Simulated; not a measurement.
## Os (P6_3/mmc, 2 atoms in the cell): free strain along a against strain, fitted and tested on a withheld row

System: Os (P6_3/mmc, 2 atoms in the cell), 2 Os in the cell. From the study “Os (P6_3/mmc, 2 atoms in the cell): modes against uniaxial strain along c”.

Method: DFT LDA, scalar-relativistic, plane waves, PAW; PAW set soft_1. Settings shared by all rows: cutoff 420 eV. Spin-orbit coupling is left out, which can matter for the heavy elements here. The PAW files were made for PBE; the program adapts parts of them to the functional of the run, but their partial waves stay those of PBE, an approximation that was not tested in this session. Only the zone centre was solved, so an instability at another wavevector cannot show here.

Stress is positive in compression; energies are extrapolated to zero smearing, and E0 is that at rest; the edges not held and the atoms are relaxed in each cell; all runs use 18×18×12 k points and Methfessel-Paxton smearing of 0.2 eV.

Computed values, one withheld:

```
strain (%)  free strain along a (%)
        -4                    1.130
        -3                    0.817
        -2                    0.526
        -1                        ?
         0                    0.000
         1                   -0.225
         2                   -0.427
         3                   -0.611
         4                   -0.785
```

**Question.** What free strain along a should the row at strain = -1 % hold? Fit a suitable law to the other rows.

**Law.** A free edge answers a strain in proportion at first, so a cubic holds the ratio and its change. In symbols, y = c0 + c1 x + c2 x² + c3 x³, both in %, with free strain along a in %.

**Fit.** Least squares on 8 rows gives c0 = 0.0042807, c1 = -0.23753, c2 = 0.010651 and c3 = -1.0679e-4.

```
strain (%)  computed      fit  computed − fit
        -4     1.130   1.1317         -0.0017
        -3     0.817   0.8156          0.0014
        -2     0.526   0.5228          0.0032
         0     0.000   0.0043         -0.0043
         1    -0.225  -0.2227         -0.0023
         2    -0.427  -0.4290          0.0020
         3    -0.611  -0.6153          0.0043
         4    -0.785  -0.7823         -0.0027
```

At zero strain the ratio is −c1 = 0.238, the Poisson ratio for this pair of directions.

**Prediction.** At strain = -1 % the law predicts 0.2526 %. The computed value is 0.251 %, 0.0016 below the prediction (0.6 % of it). The row lies between fitted rows, so this is an interpolation. The miss is smaller than the rms residual of the fit, 0.0029.

Measured cost of this study's runs, whether or not they are used above (LDA, Os, 2 atoms, cutoff 420 eV), all on 4 threads of Arm Neoverse V1, shared host:

| run | k-mesh | runs | wall time |
| --- | --- | --- | --- |
| cell relaxation | 9×9×6 | 1 | 2.2 s |
| cell relaxation | 18×18×10 | 1 | 6.3 s |
| cell relaxation | 18×18×12 | 9 | 7.1 to 21 s each |
| DFPT phonons | 18×18×12 | 9 | 23 to 24 s each |

[Logs are printed without paths, hosts, clocks, repeated set-up lines and the standing remarks that a program may print on its own settings, such as how far it seeks lower states.]

[Hosts, paths, dates, database ids (printed as entryN), source tags and the programs' standing remarks are cut or masked in the printed files.]
